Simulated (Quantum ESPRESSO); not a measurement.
# AlAs (F-43m): modes at Γ and the response to a field, part 2 of 2

Aim: the zone-centre modes of AlAs (F-43m).

Quantum ESPRESSO 7.5; DFT LDA, scalar-relativistic, plane waves, GBRV ultrasoft pseudopotentials.

So far. Step 2 (A probe with smearing): A gap of 1.3 eV opens on this mesh, so the crystal is taken as an insulator; the start stands at -0.95 GPa. Step 4 (Ground state): The cell stands at -0.0070 GPa, close enough for phonons. The relaxed cell has a = 5.636 Å (conventional setting).

### Step 5. Zone-centre response

At q = 0 one unit cell holds all displacements; symmetry groups them into irreducible representations that are solved one by one. The response to a field gives ε∞ and the Born charges, which polar modes need.

Input file ph.in:

```
phonons
&INPUTPH
  prefix = 'x'
  outdir = './tmp'
  fildyn = 'g.dyn'
  tr2_ph = 1.0d-18
  epsil  = .true.
/
0.000000000000 0.000000000000 0.000000000000
```

Started as:

```bash
> OMP_NUM_THREADS=1 mpirun -n 4 ph.x -nk 4 -in ph.in > ph.out
```

Log:

```text
[banners, grids, parts of the stress and lines that vanish by symmetry left out]
[banner, memory and clock lines left out]
Program PHONON v.7.5

     ./tmp/x.save/

     IMPORTANT: XC functional enforced from input :
     Exchange-correlation= PZ
                           (   1   1   0   0   0   0   0)
     Any further DFT definition will be discarded
     Please, verify this is what you really want

     G-vector sticks info

     Reading collected, re-writing distributed wavefunctions in ./tmp/

     Number and degeneracy of irreps per q-point
       N         xq(1)         xq(2)         xq(3)   N irreps
       1   0.000000000   0.000000000   0.000000000       2
        3   3

     Calculation of q =    0.0000000   0.0000000   0.0000000

     phonons

     bravais-lattice index     =            0
     lattice parameter (alat)  =       7.5312  a.u.
     unit-cell volume          =     302.0473 (a.u.)^3
     number of atoms/cell      =            2
     number of atomic types    =            2
     kinetic-energy cut-off    =      40.0000  Ry
     charge density cut-off    =     240.0000  Ry
     convergence threshold     =      1.0E-18
     beta                      =       0.7000
     number of iterations used =            4
     Exchange-correlation= PZ
                           (   1   1   0   0   0   0   0)

     celldm(1)=    7.53119  celldm(2)=    0.00000  celldm(3)=    0.00000
     celldm(4)=    0.00000  celldm(5)=    0.00000  celldm(6)=    0.00000

     crystal axes: (cart. coord. in units of alat)
               a(1) = (  0.0000  0.7071  0.7071 )
               a(2) = (  0.7071  0.0000  0.7071 )
               a(3) = (  0.7071  0.7071  0.0000 )

     reciprocal axes: (cart. coord. in units 2 pi/alat)
               b(1) = ( -0.7071  0.7071  0.7071 )
               b(2) = (  0.7071 -0.7071  0.7071 )
               b(3) = (  0.7071  0.7071 -0.7071 )

     Atoms inside the unit cell:

     Cartesian axes

     site n.  atom      mass           positions (alat units)
        1  Al     26.9815   tau(    1) = (    0.00000    0.00000    0.00000  )
        2  As     74.9216   tau(    2) = (    0.35355    0.35355    0.35355  )

     Computing dynamical matrix for
                    q = (   0.0000000   0.0000000   0.0000000 )

     25 Sym.Ops. (with q -> -q+G )

     G cutoff =  344.8087  (  18907 G-vectors)     FFT grid: ( 40, 40, 40)
     G cutoff =  229.8724  (  10369 G-vectors)  smooth grid: ( 32, 32, 32)
     number of k points=    29
                       cart. coord. in units 2pi/alat
        k(    1) = (   0.0000000   0.0000000   0.0000000), wk =   0.0039062
        k(    2) = (   0.0883883   0.0883883  -0.0883883), wk =   0.0312500
        k(    3) = (   0.1767767   0.1767767  -0.1767767), wk =   0.0312500
        [... further k-points left out ...]

     PseudoPot. # 1 for Al read from file:
     ./pseudo/Al.upf
     Pseudo is Ultrasoft + core correction, Zval =  3.0
     Using radial grid of  893 points,  3 beta functions with:
                l(1) =   0
                l(2) =   1
                l(3) =   2
     Q(r) pseudized with  8 coefficients,  rinner =    0.900   0.900   0.900
                                                       0.900   0.900

     PseudoPot. # 2 for As read from file:
     ./pseudo/As.upf
     Pseudo is Ultrasoft + core correction, Zval =  5.0
     Using radial grid of  875 points,  6 beta functions with:
                l(1) =   0
                l(2) =   0
                l(3) =   1
                l(4) =   1
                l(5) =   2
                l(6) =   2
     Q(r) pseudized with  8 coefficients,  rinner =    1.300   1.300   1.300
                                                       1.300   1.300

     Mode symmetry, T_d (-43m)  point group:

     Electric field:
     Dielectric constant
     Born effective charges as d Force / d E

     Atomic displacements:
     There are    2 irreducible representations

     Representation     1      3 modes -  To be done

     Representation     2      3 modes -  To be done

     Alpha used in Ewald sum =   2.5000

     Electric Fields Calculation

      iter #   1   av.it.:   6.7
      thresh= 1.000E-02 alpha_mix =  0.700 |ddv_scf|^2 =  2.751E-07

      iter #   2   av.it.:  13.5
      thresh= 5.245E-05 alpha_mix =  0.700 |ddv_scf|^2 =  1.195E-08

      iter #   3   av.it.:  13.4
      thresh= 1.093E-05 alpha_mix =  0.700 |ddv_scf|^2 =  1.464E-10

      iter #   4   av.it.:  13.6
      thresh= 1.210E-06 alpha_mix =  0.700 |ddv_scf|^2 =  1.072E-12

      iter #   5   av.it.:  12.9
      thresh= 1.036E-07 alpha_mix =  0.700 |ddv_scf|^2 =  1.663E-15

      iter #   6   av.it.:  13.6
      thresh= 4.078E-09 alpha_mix =  0.700 |ddv_scf|^2 =  1.983E-17

      iter #   7   av.it.:  13.3
      thresh= 4.453E-10 alpha_mix =  0.700 |ddv_scf|^2 =  2.088E-19

     End of electric fields calculation

          Dielectric constant in cartesian axis

          (      10.081567673      -0.000000000      -0.000000000 )
          (      -0.000000000      10.081567673      -0.000000000 )
          (      -0.000000000       0.000000000      10.081567673 )

          Effective charges (d Force / dE) in cartesian axis without acoustic sum rule applied (asr)

           atom    1  Al    Mean Z*:        2.11353
      Ex  (        2.11353       -0.00000       -0.00000 )
      Ey  (       -0.00000        2.11353        0.00000 )
      Ez  (       -0.00000        0.00000        2.11353 )
           atom    2  As    Mean Z*:       -2.19663
      Ex  (       -2.19663        0.00000        0.00000 )
      Ey  (        0.00000       -2.19663       -0.00000 )
      Ez  (        0.00000       -0.00000       -2.19663 )

          Effective charges Sum: Mean:       -0.08310
             -0.08310        0.00000        0.00000
             -0.00000       -0.08310       -0.00000
              0.00000       -0.00000       -0.08310

          Effective charges (d Force / dE) in cartesian axis with asr applied:
           atom    1  Al    Mean Z*:        2.15508
      E*x (        2.15508       -0.00000       -0.00000 )
      E*y (       -0.00000        2.15508        0.00000 )
      E*z (       -0.00000        0.00000        2.15508 )
           atom    2  As    Mean Z*:       -2.15508
      E*x (       -2.15508        0.00000        0.00000 )
      E*y (        0.00000       -2.15508       -0.00000 )
      E*z (        0.00000       -0.00000       -2.15508 )

     Representation #   1 modes #   1   2   3

     Self-consistent Calculation

      iter #   1   av.it.:   6.5
      thresh= 1.000E-02 alpha_mix =  0.700 |ddv_scf|^2 =  4.779E-08

      iter #   2   av.it.:  13.4
      thresh= 2.186E-05 alpha_mix =  0.700 |ddv_scf|^2 =  2.507E-09

      iter #   3   av.it.:  13.5
      thresh= 5.007E-06 alpha_mix =  0.700 |ddv_scf|^2 =  1.103E-10

      iter #   4   av.it.:  13.4
      thresh= 1.050E-06 alpha_mix =  0.700 |ddv_scf|^2 =  8.712E-13

      iter #   5   av.it.:  13.6
      thresh= 9.334E-08 alpha_mix =  0.700 |ddv_scf|^2 =  6.221E-15

      iter #   6   av.it.:  13.8
      thresh= 7.888E-09 alpha_mix =  0.700 |ddv_scf|^2 =  7.726E-17

      iter #   7   av.it.:  13.7
      thresh= 8.790E-10 alpha_mix =  0.700 |ddv_scf|^2 =  9.134E-19

     End of self-consistent calculation

     Convergence has been achieved

     Representation #   2 modes #   4   5   6

     Self-consistent Calculation

      iter #   1   av.it.:   4.3
      thresh= 1.000E-02 alpha_mix =  0.700 |ddv_scf|^2 =  6.623E-09

      iter #   2   av.it.:  13.0
      thresh= 8.138E-06 alpha_mix =  0.700 |ddv_scf|^2 =  4.838E-10

      iter #   3   av.it.:  13.0
      thresh= 2.200E-06 alpha_mix =  0.700 |ddv_scf|^2 =  2.967E-12

      iter #   4   av.it.:  13.8
      thresh= 1.723E-07 alpha_mix =  0.700 |ddv_scf|^2 =  8.284E-14

      iter #   5   av.it.:  13.9
      thresh= 2.878E-08 alpha_mix =  0.700 |ddv_scf|^2 =  1.885E-15

      iter #   6   av.it.:  13.7
      thresh= 4.342E-09 alpha_mix =  0.700 |ddv_scf|^2 =  2.636E-17

      iter #   7   av.it.:  13.4
      thresh= 5.135E-10 alpha_mix =  0.700 |ddv_scf|^2 =  2.403E-19

     End of self-consistent calculation

     Convergence has been achieved

     Number of q in the star =    1
     List of q in the star:
          1   0.000000000   0.000000000   0.000000000

          Dielectric constant in cartesian axis

          (      10.081567673      -0.000000000      -0.000000000 )
          (      -0.000000000      10.081567673      -0.000000000 )
          (      -0.000000000       0.000000000      10.081567673 )

          Effective charges (d Force / dE) in cartesian axis without acoustic sum rule applied (asr)

           atom    1  Al    Mean Z*:        2.11353
      Ex  (        2.11353       -0.00000       -0.00000 )
      Ey  (       -0.00000        2.11353        0.00000 )
      Ez  (       -0.00000        0.00000        2.11353 )
           atom    2  As    Mean Z*:       -2.19663
      Ex  (       -2.19663        0.00000        0.00000 )
      Ey  (        0.00000       -2.19663       -0.00000 )
      Ez  (        0.00000       -0.00000       -2.19663 )

          Effective charges Sum: Mean:       -0.08310
             -0.08310        0.00000        0.00000
             -0.00000       -0.08310       -0.00000
              0.00000       -0.00000       -0.08310

          Effective charges (d Force / dE) in cartesian axis with asr applied:
           atom    1  Al    Mean Z*:        2.15508
      E*x (        2.15508       -0.00000       -0.00000 )
      E*y (       -0.00000        2.15508        0.00000 )
      E*z (       -0.00000        0.00000        2.15508 )
           atom    2  As    Mean Z*:       -2.15508
      E*x (       -2.15508        0.00000        0.00000 )
      E*y (        0.00000       -2.15508       -0.00000 )
      E*z (        0.00000       -0.00000       -2.15508 )

     Diagonalizing the dynamical matrix

     q = (    0.000000000   0.000000000   0.000000000 )

 **************************************************************************
     freq (    1) =      -0.198433 [THz] =      -6.619012 [cm-1]
     freq (    2) =      -0.198433 [THz] =      -6.619012 [cm-1]
     freq (    3) =      -0.198433 [THz] =      -6.619012 [cm-1]
     freq (    4) =      10.792739 [THz] =     360.007008 [cm-1]
     freq (    5) =      10.792739 [THz] =     360.007008 [cm-1]
     freq (    6) =      10.792739 [THz] =     360.007008 [cm-1]
 **************************************************************************

     Mode symmetry, T_d (-43m)  point group:

     freq (   1-   3) =         -6.6  [cm-1]   --> T_2  G_15 P_4   I+R
     freq (   4-   6) =        360.0  [cm-1]   --> T_2  G_15 P_4   I+R
```

Elapsed: 1.8 min, on 4 MPI ranks of Intel Xeon at 2.50GHz (Skylake/Cascade Lake), shared host.

Numbers from this step:

| Property | Result |
| --- | --- |
| miss of the charge sum rule | 0.08310 e |
| largest acoustic frequency at the zone centre before the sum rule | -6.62 cm⁻¹ |
| highest optical zone-centre mode (no LO-TO term) | 360.0 cm⁻¹ |
| lowest optical zone-centre mode | 360.0 cm⁻¹ |
| mean high-frequency dielectric constant | 10.08 |
| largest Born charge in size (third of the trace) | 2.197 e |

Born charge (rows field, columns displacement), before the sum rule (e), principal values of the symmetric part by kind of site:

```tsv
atom	atoms with these values	low	middle	high	mean
Al1	1	2.11	2.11	2.11	2.11
As2	1	-2.20	-2.20	-2.20	-2.20
```

In full for Al1:

```
2.11 0.00 0.00
0.00 2.11 0.00
0.00 0.00 2.11
```

High-frequency dielectric tensor:

```
10.08  0.00  0.00
 0.00 10.08  0.00
 0.00  0.00 10.08
```

The acoustic modes at Γ come out as far as 6.6 cm⁻¹ from zero, where they should vanish, a small numerical error; the Born charges miss their sum rule by 0.083 e, too much: mesh or cutoff is short for the field response.

### Step 6. Zone-centre analysis

A rigid shift of the crystal must cost nothing, but grids and finite bases break this; the acoustic sum rule is imposed before the matrix is diagonalised again. With Born charges the intensities follow, and the static dielectric tensor.

Input file dynmat.in:

```
&INPUT
  fildyn = 'g.dyn'
  asr    = 'simple'
  fileig = 'dynmat.eig'
  lperm  = .true.
/
```

Started as:

```bash
> dynmat.x -in dynmat.in > dynmat.out
```

Log:

```text
[banner, memory and clock lines left out]
Program DYNMAT v.7.5

     Reading Dynamical Matrix from file g.dyn
     ...Force constants read
     ...epsilon and Z* read
     A direction for q was not specified:TO-LO splitting will be absent

     Polarizability (A^3 units)
     multiply by 0.248312 for Clausius-Mossotti correction
        32.346651   -0.000000   -0.000000
        -0.000000   32.346651    0.000000
        -0.000000   -0.000000   32.346651

     IR activities are in (D/A)^2/amu units

# mode   [cm-1]    [THz]      IR
    1      0.00    0.0000    0.0000
    2      0.00    0.0000    0.0000
    3      0.00    0.0000    0.0000
    4    360.07   10.7945    5.4014
    5    360.07   10.7945    5.4014
    6    360.07   10.7945    5.4014

Electronic dielectric permittivity tensor (relative, adimensional)
        10.081568   -0.000000   -0.000000
        -0.000000   10.081568    0.000000
        -0.000000   -0.000000   10.081568

 ... with zone-center polar mode contributions
        12.066833    0.000000    0.000000
         0.000000   12.066833    0.000000
         0.000000    0.000000   12.066833
```

Wall time 1.1 s (1 thread).

This step gave:

```
highest optical zone-centre mode (no LO-TO term) : 360.1 cm⁻¹
lowest optical zone-centre mode                  : 360.1 cm⁻¹
mean static dielectric constant                  : 12.07
```

Unit eigenvectors of the mass-weighted matrix after the sum rule; no LO-TO term. The modes at Γ (shares of kinetic energy by element, %):

```tsv
mode	frequency (cm⁻¹)	symmetry	Al %	As %
1	0.0	acoustic	26	74
2	0.0	acoustic	26	74
3	0.0	acoustic	26	74
4	360.1	T2	74	26
5	360.1	T2	74	26
6	360.1	T2	74	26
```

Displacements in mode 4 (360.1 cm⁻¹), the largest set to 1:
```
Al1  0.00  1.00  0.00
As2  0.00 -0.36  0.00
```

Degenerate modes summed, no LO-TO term. Lines of the infrared spectrum (strongest = 100):

```tsv
position (cm⁻¹)	lines merged	label	IR intensity, relative
360	3	T2	100
```

Static dielectric tensor (ions relaxed, fixed cell):

```
12.07  0.00  0.00
 0.00 12.07  0.00
 0.00  0.00 12.07
```

The rule moves no optical mode by more than 0.1 cm⁻¹.

### Step 7. Modes along a direction of q (1 0 0)

A longitudinal polar mode sets up a macroscopic field that stiffens it; the term hangs on the direction from which q goes to zero.

Input file dynmat.in:

```
&INPUT
  fildyn = 'g.dyn'
  asr    = 'simple'
  fileig = 'dynmat.eig'
  q(1)   = 1.0
  q(2)   = 0.0
  q(3)   = 0.0
/
```

Started as:

```bash
> dynmat.x -in dynmat.in > dynmat.out
```

Log:

```text
[banner, memory and clock lines left out]
Program DYNMAT v.7.5

     Reading Dynamical Matrix from file g.dyn
     ...Force constants read
     ...epsilon and Z* read

     Polarizability (A^3 units)
     multiply by 0.248312 for Clausius-Mossotti correction
        32.346651   -0.000000   -0.000000
        -0.000000   32.346651    0.000000
        -0.000000   -0.000000   32.346651

     IR activities are in (D/A)^2/amu units

# mode   [cm-1]    [THz]      IR
    1     -0.00   -0.0000    0.0000
    2      0.00    0.0000    0.0000
    3      0.00    0.0000    0.0000
    4    360.07   10.7945    5.4014
    5    360.07   10.7945    5.4014
    6    393.93   11.8096    5.4014
```

Run time: 1.1 s. Hardware: 1 thread.

This step gave:

```
highest mode moved by the LO-TO term : 393.9 cm⁻¹
```

Zone-centre frequencies as printed; negative means imaginary. Modes:

```tsv
mode	frequency (cm⁻¹)
1	0
2	0
3	0
4	360.1
5	360.1
6	393.9
```

The field moves one mode, from 360 to 394 cm⁻¹; the others stay.

### Step 8. Results

```
space group after relaxation                                                            : F-43m
volume per atom                                                                         : 22.4 Å³
gap on the k-mesh                                                                       : 1.31 eV
highest optical zone-centre mode (no LO-TO term)                                        : 360.1 cm⁻¹
highest mode moved by the LO-TO term (probably not converged in the k mesh)             : 393.9 cm⁻¹
mean high-frequency dielectric constant (probably not converged in the k mesh)          : 10.1
largest Born charge in size (third of the trace) (probably not converged in the k mesh) : 2.20 e
mean static dielectric constant (probably not converged in the k mesh)                  : 12.1
imaginary optical modes at the zone centre (no q mesh in this session)                  : none
```

**Reading.** At the LDA level the optical modes of AlAs (F-43m) at the zone centre (no LO-TO term) lie at 360 cm⁻¹. Along the directions run, the highest mode that the macroscopic field moves lies at 394 cm⁻¹. Lattice motion raises the mean dielectric constant from 10.08 to 12.07. The Born charges miss their sum rule by 0.083 e, a sign that the k mesh or the cutoff is short for the field response. ε∞, the Born charges and what follows from them are probably not converged in the k mesh. The Lyddane-Sachs-Teller relation holds: (ωLO/ωTO)² is 1.20 and ε₀/ε∞ is 1.20. Left out of this account: PBE with GBRV ultrasoft, since it is gradient-corrected and no frozen-mode check or second program bears its response out; PBEsol with GBRV ultrasoft, since it is gradient-corrected and no frozen-mode check or second program bears its response out. What is said of the levels holds for those shown. These are harmonic frequencies at zero temperature: anharmonic shifts and linewidths and thermal expansion are left out.

[Host names and launcher messages were left out of these logs when they were recorded.]

[Logs are printed without paths, hosts, clocks, repeated set-up lines and the standing remarks that a program may print on its own settings, such as how far it seeks lower states.]

[Hosts, paths, dates, database ids (printed as entryN), source tags and the programs' standing remarks are cut or masked in the printed files.]
